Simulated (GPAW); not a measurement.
# Magnetic state of CeB2C2 from several starts

Wanted: the moments of CeB2C2 and the energy of each order that was tried.

Program: GPAW 26.7.0. Level of theory: PBE with U = 6 eV on Ce f; plane waves with GPAW's PAW setups, scalar-relativistic. Results are calculated unless marked as measured.

## (1) Starting point

Symmetry: P4/mbm, No. 127, tetragonal system. Conventional cell: a = 5.396 Å, b = 5.396 Å, c = 3.844 Å, α = 90.00°, β = 90.00°, γ = 90.00°. Nearest to Ce lie 8 C at 2.79 Å and 8 B at 2.84 Å. Nearest to B lie 3 C at 1.53 to 1.62 Å and 1 B at 2.12 Å and 4 Ce at 2.84 Å. Nearest to C lie 3 B at 1.53 to 1.62 Å and 1 C at 2.44 Å and 4 Ce at 2.79 Å. Farther neighbours are not listed.

As a file:

```cif
data_structure
_symmetry_space_group_name_H-M 'P 1'
_symmetry_Int_Tables_number 1
_cell_length_a 5.3958
_cell_length_b 5.3958
_cell_length_c 3.8442
_cell_angle_alpha 90.000
_cell_angle_beta 90.000
_cell_angle_gamma 90.000
_cell_volume 111.92
loop_
_atom_site_label
_atom_site_type_symbol
_atom_site_fract_x
_atom_site_fract_y
_atom_site_fract_z
_atom_site_occupancy
Ce1 Ce 0.00000 0.00000 0.00000 1
Ce2 Ce 0.50000 0.50000 0.00000 1
B3 B 0.36100 0.86100 0.50000 1
B4 B 0.13900 0.36100 0.50000 1
B5 B 0.63900 0.13900 0.50000 1
B6 B 0.86100 0.63900 0.50000 1
C7 C 0.16000 0.66000 0.50000 1
C8 C 0.34000 0.16000 0.50000 1
C9 C 0.84000 0.34000 0.50000 1
C10 C 0.66000 0.84000 0.50000 1
```

## (2) Start 1: ferro ++

The parallel start comes first: it fits the smallest cell, keeps the most symmetry and shows whether parallel moments form. A Hubbard U of customary size acts on the open shell; it was not fitted to this crystal.

Input file order1.py:

```python
import json
import numpy as np
from ase import Atoms
from ase.parallel import paropen, parprint
from gpaw import GPAW

atoms = Atoms(['Ce', 'Ce', 'B', 'B', 'B', 'B', 'C', 'C', 'C', 'C'],
    cell=[[5.3958, 0.0, 0.0],
         [0.0, 5.3958, 0.0],
         [0.0, 0.0, 3.8442]],
    scaled_positions=[[0.0, 0.0, 0.0],
         [0.5, 0.5, 0.0],
         [0.361, 0.861, 0.5],
         [0.139, 0.361, 0.5],
         [0.639, 0.139, 0.5],
         [0.861, 0.639, 0.5],
         [0.16, 0.66, 0.5],
         [0.34, 0.16, 0.5],
         [0.84, 0.34, 0.5],
         [0.66, 0.84, 0.5]],
    pbc=True,
    magmoms=[1.0, 1.0, 0.0, 0.0, 0.0, 0.0, 0.0, 0.0, 0.0, 0.0])
atoms.calc = GPAW(mode={'name': 'pw', 'ecut': 700},
    xc='PBE',
    kpts={'size': (6, 6, 10), 'gamma': True},
    occupations={'name': 'fermi-dirac', 'width': 0.1},
    convergence={'density': 1e-05, 'energy': 1e-05},
    maxiter=200,
    setups={'Ce': ':f,6.0'},
    txt='order1.txt')
e = atoms.get_potential_energy(force_consistent=True)
res = {'free_energy': e, 'energy_sigma0': atoms.get_potential_energy(), 'fermi_energy': atoms.calc.get_fermi_level()}
res['moments'] = atoms.get_magnetic_moments().tolist()
res['total'] = atoms.get_magnetic_moment()
parprint('site moments (muB):', np.round(res['moments'], 3))
parprint(f"total moment: {res['total']:.3f} muB")
parprint(f'free energy: {e:.6f} eV')
atoms.calc.write('order1.gpw')
with paropen('results.json', 'w') as f:
    json.dump(res, f)
```

On the command line:

```bash
OMP_NUM_THREADS=1 mpirun -n 2 gpaw python order1.py > order1.log
```

Numbers of over 12 decimals in the logs are rounded to 6 here.

Log:

```text
site moments (muB): [ 0.947  0.947 -0.    -0.    -0.    -0.    -0.003 -0.003 -0.003 -0.003]
total moment: 2.093 muB
free energy: -76.969692 eV

--- order1.txt ---
Input parameters:
  mode=PW(ecut=700),
  convergence={'density': 1e-05, 'energy': 1e-05},
  kpts=MonkhorstPack(size=(6, 6, 10), gamma=True),
  maxiter=200,
  occupations=Occupations(name='fermi-dirac', width=0.1),
  setups={'Ce': ':f,6.0'},
  xc=XC(name='PBE')

Diagonalizing LCAO Hamiltonian
Converting LCAO to pw mode
    .------------.
   /|            |
  / |            |
 *  |   B   C    |
 |  BC       CB  |
 |  .-C---B------.
 | /            /
 |/      Ce    /
 Ce-----------*

Atoms  # Å, Bohr magnetons
|   | symbol |        x |        y |        z |    initial magnetic moments |
|---|--------|----------|----------|----------|-----------------------------|
| 0 |     Ce | 0.000000 | 0.000000 | 0.000000 | ( 0.0000,  0.0000,  1.0000) |
| 1 |     Ce | 2.697900 | 2.697900 | 0.000000 | ( 0.0000,  0.0000,  1.0000) |
| 2 |      B | 1.947884 | 4.645784 | 1.922100 | ( 0.0000,  0.0000,  0.0000) |
| 3 |      B | 0.750016 | 1.947884 | 1.922100 | ( 0.0000,  0.0000,  0.0000) |
| 4 |      B | 3.447916 | 0.750016 | 1.922100 | ( 0.0000,  0.0000,  0.0000) |
| 5 |      B | 4.645784 | 3.447916 | 1.922100 | ( 0.0000,  0.0000,  0.0000) |
| 6 |      C | 0.863328 | 3.561228 | 1.922100 | ( 0.0000,  0.0000,  0.0000) |
| 7 |      C | 1.834572 | 0.863328 | 1.922100 | ( 0.0000,  0.0000,  0.0000) |
| 8 |      C | 4.532472 | 1.834572 | 1.922100 | ( 0.0000,  0.0000,  0.0000) |
| 9 |      C | 3.561228 | 4.532472 | 1.922100 | ( 0.0000,  0.0000,  0.0000) |

Unit cell  # Å
| periodic |        x |        y |        z |  lengths |    angles |
|----------|----------|----------|----------|----------|-----------|
|      yes | 5.395800 | 0.000000 | 0.000000 | 5.395800 | 90.000000 |
|      yes | 0.000000 | 5.395800 | 0.000000 | 5.395800 | 90.000000 |
|      yes | 0.000000 | 0.000000 | 3.844200 | 3.844200 | 90.000000 |

Number of symmetries: 8

BZ-sampling:
  Number of BZ points: 360
  Number of IBZ points: 66

  Monkhorst-Pack size: [6, 6, 10]
  Monkhorst-Pack shift: [0.083333, 0.083333, 0.05]

K-points  # in reciprocal-cell coordinates
|     |                                coordinates |     weight |
|-----|--------------------------------------------|------------|
|   0 | (  0.00000000,   0.00000000,   0.00000000) | 0.00277778 |
|   1 | (  0.00000000,   0.00000000,   0.10000000) | 0.00555556 |
|   2 | (  0.00000000,   0.00000000,   0.20000000) | 0.00555556 |
|   3 | (  0.00000000,   0.00000000,   0.30000000) | 0.00555556 |
|   4 | (  0.00000000,   0.00000000,   0.40000000) | 0.00555556 |
|   5 | (  0.00000000,   0.00000000,   0.50000000) | 0.00277778 |
|   6 | (  0.16666667,   0.00000000,   0.00000000) | 0.01111111 |
|   7 | (  0.16666667,   0.00000000,   0.10000000) | 0.02222222 |
|   8 | (  0.16666667,   0.00000000,   0.20000000) | 0.02222222 |
|   9 | (  0.16666667,   0.00000000,   0.30000000) | 0.02222222 |
| ... |                                            |            |
|  65 | (  0.50000000,   0.50000000,   0.50000000) | 0.00277778 |

Plane wave coefficients: 4736
Cutoff: 700.0 eV

Spin-components: 2 (collinear spins)
Bands:           37
Projectors:      56
Spin-degeneracy: 1
Datatype:        complex128

Parallelization:
  kpt:    2
  domain: 1
  band:   1

Density:
  Valence electrons: 52.0
  Components: 2
  Grid points: [35 35 24]
  Charge: 0.0  # |e|

Potential:
  Grid points: [35 35 24]

species:
  Ce:
    name:    Cerium
    Z:       58.0
    valence: 12
    core:    46
    charge:  0.0  # [|e|]
    Hubbard: {U: 6.0,  # eV
              l: 3,
              scale: True}
    compensation charges:
      type: gauss
      rc: 0.35  # [Å]
      lmax: 2
    cutoffs:
      filter: 1.17  # [Å]
      core: 2.14  # [Å]
    projectors
    | kind |    occ | energy [eV] | rcut [Å] |
    |------|--------|-------------|----------|
    |   5s |  2.000 |     -40.589 |    1.164 |
    |   6s |  2.000 |      -3.745 |    1.164 |
    |   5p |  6.000 |     -23.225 |    1.164 |
    |   6p |  0.000 |      -1.348 |    1.164 |
    |   5d |  1.000 |      -3.058 |    1.164 |
    |   4f |  1.000 |      -5.376 |    1.164 |
    |    d |        |      24.153 |    1.164 |
    |    f |        |      21.835 |    1.164 |

    Using partial waves for Ce as LCAO basis

  B:
    name:    Boron
    Z:       5.0
    valence: 3
    core:    2
    charge:  0.0  # [|e|]
    compensation charges:
      type: gauss
      rc: 0.20  # [Å]
      lmax: 2
    cutoffs:
      filter: 1.14  # [Å]
      core: 1.38  # [Å]
    projectors
    | kind |    occ | energy [eV] | rcut [Å] |
    |------|--------|-------------|----------|
    |   2s |  2.000 |      -9.443 |    0.635 |
    |   2p |  1.000 |      -3.606 |    0.635 |
    |    s |        |      17.768 |    0.635 |
    |    p |        |      23.605 |    0.635 |
    |    d |        |       0.000 |    0.635 |

    Using partial waves for B as LCAO basis

  C:
    name:    Carbon
    Z:       6.0
    valence: 4
    core:    2
    charge:  0.0  # [|e|]
    compensation charges:
      type: gauss
      rc: 0.20  # [Å]
      lmax: 2
    cutoffs:
      filter: 1.14  # [Å]
      core: 1.14  # [Å]
    projectors
    | kind |    occ | energy [eV] | rcut [Å] |
    |------|--------|-------------|----------|
    |   2s |  2.000 |     -13.751 |    0.635 |
    |   2p |  2.000 |      -5.284 |    0.635 |
    |    s |        |      13.461 |    0.635 |
    |    p |        |      21.927 |    0.635 |
    |    d |        |       0.000 |    0.635 |

    Using partial waves for C as LCAO basis

Reference energy: -488997.116060  # eV

eigensolver:
  PPCG
  Converge bands: occupied
  niter=2

density mixing:
  MSR1-Mixer
  Pratt-step length: 0.05
  Maximum mixing coefficient: 0.75
  Old densities: 10
  SVD Regularization: 0.005
  Good broyden scale: 1.0
  Trust region scale: 1.0
  Backstep threshold: 4.0
  History deletion threshold: 6.0
  Fourier metric: weight=20.0, sigma=0.015

occupation numbers:
  Fermi-Dirac:
    width: 0.1000  # eV

poisson solver:
  ecut: 5600.0  # eV

xc functional:
  name: PBE with 2 nearest neighbor stencil

convergence criteria:
- Maximum integral of absolute [dens]ity change: 1e-05 electrons / valence electron
- Maximum [total energy] change in last 3 cyles: 1e-05 eV / valence electron
- Maximum integral of absolute [eigenst]ate change: 4e-08 eV^2 / valence electron
maximum number of iterations: 200

SCF iterations
|iter     |      energy | eigst |  dens |  magmom |
|---------|-------------|-------|-------|---------|
|iter:   1|  -79.317174 | +0.88 |       |  +1.9903|
|iter:   2|  -78.366995 | -0.82 | -0.76 |  +1.9789|
|iter:   3|  -75.543671 | +0.33 | -0.82 |  +1.6269|
|iter:   4|  -75.234627 | -0.58 | -1.03 |  +1.7614|
|iter:   5|  -75.586223 | -0.50 | -1.08 |  +1.7191|
|iter:   6|  -75.088933 | -1.08 | -1.12 |  +1.6620|
|iter:   7|  -74.991295 | -1.41 | -1.38 |  +1.5573|
|iter:   8|  -75.584935 | -1.38 | -1.52 |  +1.4005|
|iter:   9|  -76.328827 | -1.23 | -1.34 |  +1.4160|
|iter:  10|  -76.675467 | -1.40 | -1.45 |  +1.5873|
|iter:  11|  -76.906825 | -1.24 | -1.62 |  +1.7860|
|iter:  12|  -76.932673 | -1.80 | -2.02 |  +1.9674|
|iter:  13|  -76.940611 | -2.27 | -2.36 |  +2.0681|
|iter:  14|  -76.941082 | -2.98 | -3.09 |  +2.0850|
|iter:  15|  -76.941146 | -3.95 | -3.13 |  +2.0876|
|iter:  16|  -76.941129c| -4.62 | -3.49 |  +2.0931|
|iter:  17|  -76.941075c| -4.72 | -3.78 |  +2.0918|
|iter:  18|  -76.941120c| -5.22 | -3.67 |  +2.0951|
|iter:  19|  -76.941122c| -5.72 | -4.03 |  +2.0938|
|iter:  20|  -76.941123c| -6.58 | -4.67 |  +2.0933|
|iter:  21|  -76.941123c| -7.26 | -5.22c|  +2.0932|
|iter:  22|  -76.941123c| -7.56c| -5.61c|  +2.0932|

Converged in 22 steps
Energy contributions relative to reference atoms: (reference = -488997.116060)

Energy contributions:
  Kinetic:          76.539446
  Coulomb:         -66.772729
  Zero:             -0.505242
  External:          0.000000
  Xc:              -86.174029
  Entropy:          -0.057138
  Spinorbit:         0.000000
  ----------------------------
  Free energy:     -76.969692
  Extrapolated:    -76.941123

dipole moment: (-34.304646, -34.304646, -48.880216)  # |e|*Ang

Total magnetic moment: (0.000000, 0.000000, 2.093180)

Local magnetic moments
|        x |        y |         z |
|----------|----------|-----------|
| 0.000000 | 0.000000 |  0.946704 |  # Ce   0
| 0.000000 | 0.000000 |  0.946703 |  # Ce   1
| 0.000000 | 0.000000 | -0.000271 |  # B    2
| 0.000000 | 0.000000 | -0.000271 |  # B    3
| 0.000000 | 0.000000 | -0.000271 |  # B    4
| 0.000000 | 0.000000 | -0.000271 |  # B    5
| 0.000000 | 0.000000 | -0.003018 |  # C    6
| 0.000000 | 0.000000 | -0.003018 |  # C    7
| 0.000000 | 0.000000 | -0.003018 |  # C    8
| 0.000000 | 0.000000 | -0.003018 |  # C    9

Fermi level: 11.211
Eigenvalues  # (at kpt = [0.000, 0.000, 0.000])
| band index |      eig [eV] | occ [0-1] |      eig [eV] | occ [0-1] |
|------------|---------------|-----------|---------------|-----------|
|          0 |       -23.593 |     1.000 |       -23.130 |     1.000 |
|        ... |               |           |               |           |
|         18 |         7.703 |     1.000 |         7.731 |     1.000 |
|         19 |         7.703 |     1.000 |         7.731 |     1.000 |
|         20 |         8.884 |     1.000 |         8.890 |     1.000 |
|         21 |         8.906 |     1.000 |         8.916 |     1.000 |
|         22 |         9.331 |     1.000 |         9.332 |     1.000 |
|         23 |         9.331 |     1.000 |         9.332 |     1.000 |
|         24 |         9.576 |     1.000 |        10.395 |     1.000 |
|         25 |         9.819 |     1.000 |        11.681 |     0.009 |
|         26 |        10.112 |     1.000 |        11.895 |     0.001 |
|         27 |        11.577 |     0.025 |        12.937 |     0.000 |
|         28 |        11.823 |     0.002 |        14.298 |     0.000 |
|         29 |        12.822 |     0.000 |        14.298 |     0.000 |
|         30 |        13.889 |     0.000 |        14.600 |     0.000 |
|         31 |        13.889 |     0.000 |        14.600 |     0.000 |
|         32 |        14.733 |     0.000 |        15.266 |     0.000 |
|         33 |        14.800 |     0.000 |        15.424 |     0.000 |
|        ... |               |           |               |           |
|         36 |        14.900 |     0.000 |        16.681 |     0.000 |

No gap
No difference between direct/indirect transitions
```

It took 7 min on 2 MPI ranks of Arm Neoverse V2, shared host; peak memory 1 GiB.

Spin moment in the augmentation sphere by atom:

```
atom  spin moment in the augmentation sphere (μB)
 Ce1                                        0.947
 Ce2                                        0.947
  B3                                        0.000
  B4                                        0.000
  B5                                        0.000
  B6                                        0.000
  C7                                       -0.003
  C8                                       -0.003
  C9                                       -0.003
 C10                                       -0.003
```

Numbers from this step:

```yaml
magnetization: 2.093 μB
final_state: ferromagnetic
```

After 22 cycles the largest moment stands at 0.947 μB.

[end of part 1 of 2]

[Logs and program files are shortened in this print: banners, set-up blocks, solver, clock and traceback lines can be left out without a mark of their own.]

[Logs are printed without paths, hosts, clocks, repeated set-up lines and the standing remarks that a program may print on its own settings, such as how far it seeks lower states.]

[Hosts, paths, dates, database ids (printed as entryN), source tags and the programs' standing remarks are cut or masked in the printed files.]

[Where a cell is said to come from a database of computed structures, the database is the Materials Project.]
